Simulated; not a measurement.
## V_F (−1) in a 54-atom cell of KF (Fm-3m)

Wanted: the geometry of V_F at charge −1 in KF (Fm-3m), and the states that it brings. We take a cell of 54 host atoms with 1 F taken out.

Main program and level: unnamed code; plane-wave PAW DFT, PBEsol and HSE06; relaxation and single points of a defect supercell at fixed charge in a uniform background.

Report form: the programs' logs are mostly left out.

## (1) The starting structure

The cell holds 53 atoms: 27 K and 26 F. Its edges and angles: a = 11.262 Å, b = 11.262 Å, c = 11.262 Å, α = 60.0°, β = 60.0°, γ = 60.0°. It derives from KF (space group Fm-3m). Nearest the centre at fractional (0.500, 0.500, 0.500): K28 at 2.65 Å, K32 at 2.65 Å, K44 at 2.65 Å, K34 at 2.65 Å, K50 at 2.65 Å, K46 at 2.65 Å, F12 at 3.75 Å, F24 at 3.75 Å. The cell carries charge −1.

Coordinates:

```xyz
53
Lattice="0.0000 7.9632 7.9632 7.9632 0.0000 7.9632 7.9632 7.9632 0.0000" Properties=species:S:1:pos:R:3 pbc="T T T"
K     0.0000    0.0000    0.0000
F     2.6544    2.6544    2.6544
K     2.6544    2.6544    0.0000
F     5.3088    5.3088    2.6544
K     5.3088    5.3088    0.0000
F     7.9632    7.9632    2.6544
K     2.6544    0.0000    2.6544
F     5.3088    2.6544    5.3088
K     5.3088    2.6544    2.6544
F     7.9632    5.3088    5.3088
K     7.9632    5.3088    2.6544
F    10.6177    7.9632    5.3088
K     5.3088    0.0000    5.3088
F     7.9632    2.6544    7.9632
K     7.9632    2.6544    5.3088
F    10.6177    5.3088    7.9632
K    10.6177    5.3088    5.3088
F    13.2721    7.9632    7.9632
K     0.0000    2.6544    2.6544
F     2.6544    5.3088    5.3088
K     2.6544    5.3088    2.6544
F     5.3088    7.9632    5.3088
K     5.3088    7.9632    2.6544
F     7.9632   10.6177    5.3088
K     2.6544    2.6544    5.3088
F     5.3088    5.3088    7.9632
K     5.3088    5.3088    5.3088
K     7.9632    7.9632    5.3088
F    10.6177   10.6177    7.9632
K     5.3088    2.6544    7.9632
F     7.9632    5.3088   10.6177
K     7.9632    5.3088    7.9632
F    10.6177    7.9632   10.6177
K    10.6177    7.9632    7.9632
F    13.2721   10.6177   10.6177
K     0.0000    5.3088    5.3088
F     2.6544    7.9632    7.9632
K     2.6544    7.9632    5.3088
F     5.3088   10.6177    7.9632
K     5.3088   10.6177    5.3088
F     7.9632   13.2721    7.9632
K     2.6544    5.3088    7.9632
F     5.3088    7.9632   10.6177
K     5.3088    7.9632    7.9632
F     7.9632   10.6177   10.6177
K     7.9632   10.6177    7.9632
F    10.6177   13.2721   10.6177
K     5.3088    5.3088   10.6177
F     7.9632    7.9632   13.2721
K     7.9632    7.9632   10.6177
F    10.6177   10.6177   13.2721
K    10.6177   10.6177   10.6177
F    13.2721   13.2721   13.2721
```

The host's dielectric constants go in as inputs: 2.02 for the electrons alone, 6.21 with the ions, from a response run on this crystal (DFPT, PBEsol) at that run's own cell.

The cell's shortest repeat is 11.3 Å.

## (2) Relaxing the atoms, PBEsol

Random displacements of about 0.05 Å break the site symmetry at the start, so that the relaxation can reach a distorted minimum if there is one. Forces are taken at one point at (¼, ¼, ¼). The cell holds 1 electron more than the neutral one, with a uniform background that keeps it neutral on the whole.

Contents of qm1.relax/input.yaml:

```yaml
crystal:
  lattice:
    - [0.0, 2.6544134, 2.6544134]
    - [2.6544134, 0.0, 2.6544134]
    - [2.6544134, 2.6544134, 0.0]
  atoms:
    - { symbol: K, position: [0.0, 0.0, 0.0] }
    - { symbol: F, position: [0.5, 0.5, 0.5] }
  supercell: [3, 3, 3]
  defects: [{ vacancy: 27 }]
total_charge: -1
basis:
  ecutwfc: 420
  xc_grid: 2
hamiltonian:
  xc: pbesol
  pseudopotentials: { kind: paw, paw: { folder: soft_1 }, xc_functional: pbe }
kpoints:
  mp_grid: { grid: [1, 1, 1], shift: [0.25, 0.25, 0.25] }
scf:
  occupations: { method: fixed }
  max_iter: 60
output:
  forces: true
  charged_corrections:
    epsilon: 2.02
    static_epsilon: 6.21
    defect_position: [0.5, 0.5, 0.5]
relax:
  f_tol: 0.02
  max_steps: 60
  random_displacement: { amplitude: 0.05, seed: 7423 }
checkpoint:
  write: "../qm1.relax.run"
  compress: false
  write_wavefunctions: true
  write_every: 100000
```

On the command line:

```bash
> dft run input.yaml --threads 4 --pin off --max-ram 14131MiB --backend cpu --events-out ev --progress --plain --runs-dir out
```

Elapsed: 48 s, on 4 threads of Arm Neoverse V1, shared host; peak memory 1.7 GiB.

Step by step:

```csv
step,energy less that of the first step (eV),largest force component (eV/Å)
1,0.0000,0.3553
2,-0.2128,0.2533
3,-0.2750,0.0119
4,-0.2750,0.0120
```

The atoms that moved most (Å, from the sites as typed, ahead of the random displacement, the mean shift of all atoms taken out):

```csv
atom,dx,dy,dz,length
K46,0.002,0.083,-0.001,0.083
K32,0.000,-0.083,0.001,0.083
K50,-0.003,-0.002,0.082,0.082
K28,0.001,-0.001,-0.081,0.081
K34,0.080,-0.003,-0.002,0.081
K44,-0.079,0.000,-0.001,0.079
F33,0.044,-0.001,0.040,0.059
F10,-0.004,-0.038,-0.044,0.058
```

The largest force component ends at 0.0120 eV/Å, within the tolerance of 0.02 eV/Å. The energy fell by 0.28 eV, counted from the randomly displaced start.

The atoms nearest to the centre after the run:

```csv
atom,distance (Å)
K28,2.725
K44,2.730
K32,2.735
K34,2.738
K46,2.739
K50,2.747
F22,3.798
F10,3.803
F26,3.803
F24,3.804
F12,3.806
F16,3.807
F39,3.809
F43,3.811
F31,3.813
F29,3.814
```

## (3) Relaxing the atoms, HSE06

A change of functional changes the forces, most of all where a carrier localises, so the structure is relaxed again under HSE06.

The sampling is now the zone centre alone.

Contents of qm1.hrelax/input.yaml:

```yaml
crystal:
  checkpoint: "../qm1.relax.run"
  host: checkpoint
total_charge: -1
basis:
  ecutwfc: 420
  xc_grid: 2
hamiltonian:
  xc: hse06
  pseudopotentials: { kind: paw, paw: { folder: soft_1 } }
kpoints:
  mp_grid: { grid: [1, 1, 1] }
scf:
  occupations: { method: fixed }
  max_iter: 60
output:
  forces: true
  charged_corrections:
    epsilon: 2.02
    static_epsilon: 6.21
    defect_position: [0.5, 0.5, 0.5]
relax:
  f_tol: 0.03
  max_steps: 40
  escape_saddle: false
checkpoint:
  read: "../qm1.relax.run"
  write: "../qm1.hrelax.run"
  compress: false
  write_wavefunctions: true
  write_every: 100000
```

Run time: 5.2 min. Hardware: 4 threads; peak memory 2 GiB.

Step by step:

```csv
step,energy less that of the first step (eV),largest force component (eV/Å)
1,0.0000,0.0535
2,0.0082,0.1201
3,-0.0050,0.0038
```

Relaxation step 2 was tried and not accepted.

The atoms that moved most (Å):

```csv
atom,dx,dy,dz,length
F43,-0.013,0.000,0.008,0.015
F16,0.009,-0.011,0.000,0.014
F26,-0.010,-0.008,0.002,0.013
F31,0.000,-0.006,0.012,0.013
F22,-0.009,0.001,-0.007,0.012
F24,0.003,0.008,-0.008,0.011
K32,0.000,0.011,-0.001,0.011
K50,0.003,0.002,-0.010,0.011
```

The largest force component ends at 0.0038 eV/Å, within the tolerance of 0.03 eV/Å. The energy fell by 0.01 eV.

Neighbours of the ideal centre at the end:

```csv
atom,distance (Å)
K28,2.716
K44,2.722
K32,2.724
K46,2.729
K34,2.730
K50,2.736
F22,3.810
F10,3.811
F24,3.815
F26,3.816
F12,3.816
F39,3.820
F16,3.821
F29,3.824
F43,3.825
F31,3.826
```

## (4) Levels and charges at this geometry

The energy is taken again at one point at (¼, ¼, ¼), on the same structure. This run also reports how far each state near the gap is spread.

The sampling is now one point at (¼, ¼, ¼).

Contents of qm1.hybq/input.yaml:

```yaml
crystal:
  checkpoint: "../qm1.hrelax.run"
  host: checkpoint
total_charge: -1
basis:
  ecutwfc: 420
  xc_grid: 2
hamiltonian:
  xc: hse06
  pseudopotentials: { kind: paw, paw: { folder: soft_1 } }
kpoints:
  mp_grid: { grid: [1, 1, 1], shift: [0.25, 0.25, 0.25] }
scf:
  occupations: { method: fixed }
  max_iter: 60
output:
  forces: true
  charged_corrections:
    epsilon: 2.02
    static_epsilon: 6.21
    defect_position: [0.5, 0.5, 0.5]
  eigenvalues: true
  eigenstates: { localisation: true }
  populations: true
checkpoint:
  read: "../qm1.hrelax.run"
  write: "../qm1.hybq.run"
  compress: false
  write_wavefunctions: false
  write_every: 100000
```

Run time: 6 min. Hardware: 4 threads; peak memory 2.6 GiB; 23 min of CPU time.

Under HSE06 at one point at (¼, ¼, ¼) the largest force component on this structure is 0.04 eV/Å.

From eigenstates.tsv, first k-point; energies on the run's zero. The participation number counts the atoms that a state is spread over, of 53; bands count from 0.

```csv
spin,band,energy (eV),occupation,participation,largest share on,share
both,207,-0.174,2.00,14.4,F22,0.13
both,208,-0.174,2.00,14.3,F26,0.11
both,209,-0.159,2.00,12.9,F12,0.11
both,210,-0.149,2.00,22.1,F24,0.06
both,211,-0.149,2.00,22.1,F12,0.06
both,212,7.300,2.00,12.5,K28,0.11
both,213,8.793,0.00,44.1,K28,0.04
both,214,9.704,0.00,45.2,K34,0.03
both,215,9.967,0.00,22.8,K46,0.09
both,216,9.967,0.00,22.8,K28,0.09
both,217,10.333,0.00,33.3,K34,0.05
```

Under HSE06 at one point at (¼, ¼, ¼), the highest filled state is spread over 13 of 53 atoms, and the lowest empty one, 1.49 eV above it, is spread over 44 of 53 atoms.

Valence electrons by atom (Löwdin), nearest atoms first, with the excess over far atoms of the same element, which can also hold differences between inequivalent host sites (the log counts sites from 0):

```csv
atom,distance from the centre (Å),electrons,excess
K28,2.72,8.337,0.202
K44,2.72,8.337,0.201
K32,2.72,8.337,0.201
K46,2.73,8.337,0.202
K34,2.73,8.337,0.202
K50,2.74,8.337,0.202
F22,3.81,7.811,0.004
F10,3.81,7.811,0.004
```

From the caveats of place-levels on the HSE06 run of this state at one point at (¼, ¼, ¼), each cut to its opening words:

- charge −1: how wide its charge is, is not read beside other atoms or cores, and a band state would take no correction
- charge −1: its alignment with the host at atomic sites is doubtful: the cell is too small to show whether the defect's potential has decayed: take a larger one

## (5) Outcome

| Property | Result |
| --- | --- |
| charge | −1 |
| total moment | none, the run has no spin polarisation |
| energy gained in the first finished relaxation of this state as set up | 0.28 eV, from the randomly displaced start |
| largest displacement from the ideal sites (HSE06) | 0.07 Å, counted against the far atoms |
| atoms nearest to the centre (HSE06) | K 2.72, K 2.72, K 2.72, K 2.73, K 2.73, K 2.74 Å |
| correction by place-levels, image charge and alignment (HSE06) | 0.35 eV |
| highest filled state at the first k-point | spread over 13 of 53 atoms |
| lowest empty state at the first k-point | 1.49 eV above it, spread over 44 of 53 atoms |

**Reading.** At charge −1 the cell relaxes by 0.28 eV from its start (a figure that depends in part on that start) in its first finished relaxation; after the last one (HSE06) atoms stand up to 0.07 Å from the ideal sites; at the first k-point the highest filled state is spread over 13 of 53 atoms and the lowest empty one lies 1.49 eV above it. place-levels (HSE06) holds charge −1 at 0 μB, and puts (0/−1) at 8.00 eV above the valence top, with a gap of 8.29 eV. The energy fell by 0.275 eV from the randomly displaced start; against the sites as typed, K46 ends farthest off, by 0.08 Å, once the mean shift is taken out. Under HSE06, from the first step to the last the energy fell by 0.005 eV, and the largest move was 0.015 Å (F43). Keep in mind: one k-point off the zone centre stands for the whole zone.

[Logs are printed without paths, hosts, clocks, repeated set-up lines and the standing remarks that a program may print on its own settings, such as how far it seeks lower states.]

[Hosts, paths, dates, database ids (printed as entryN), source tags and the programs' standing remarks are cut or masked in the printed files.]

[A defect's name tells the site on which it was built; relaxed atoms can leave that site.]

[For some hosts the program warned that the k-mesh of the response run may be too coarse for force constants and the static dielectric constant; such warnings are not shown here.]
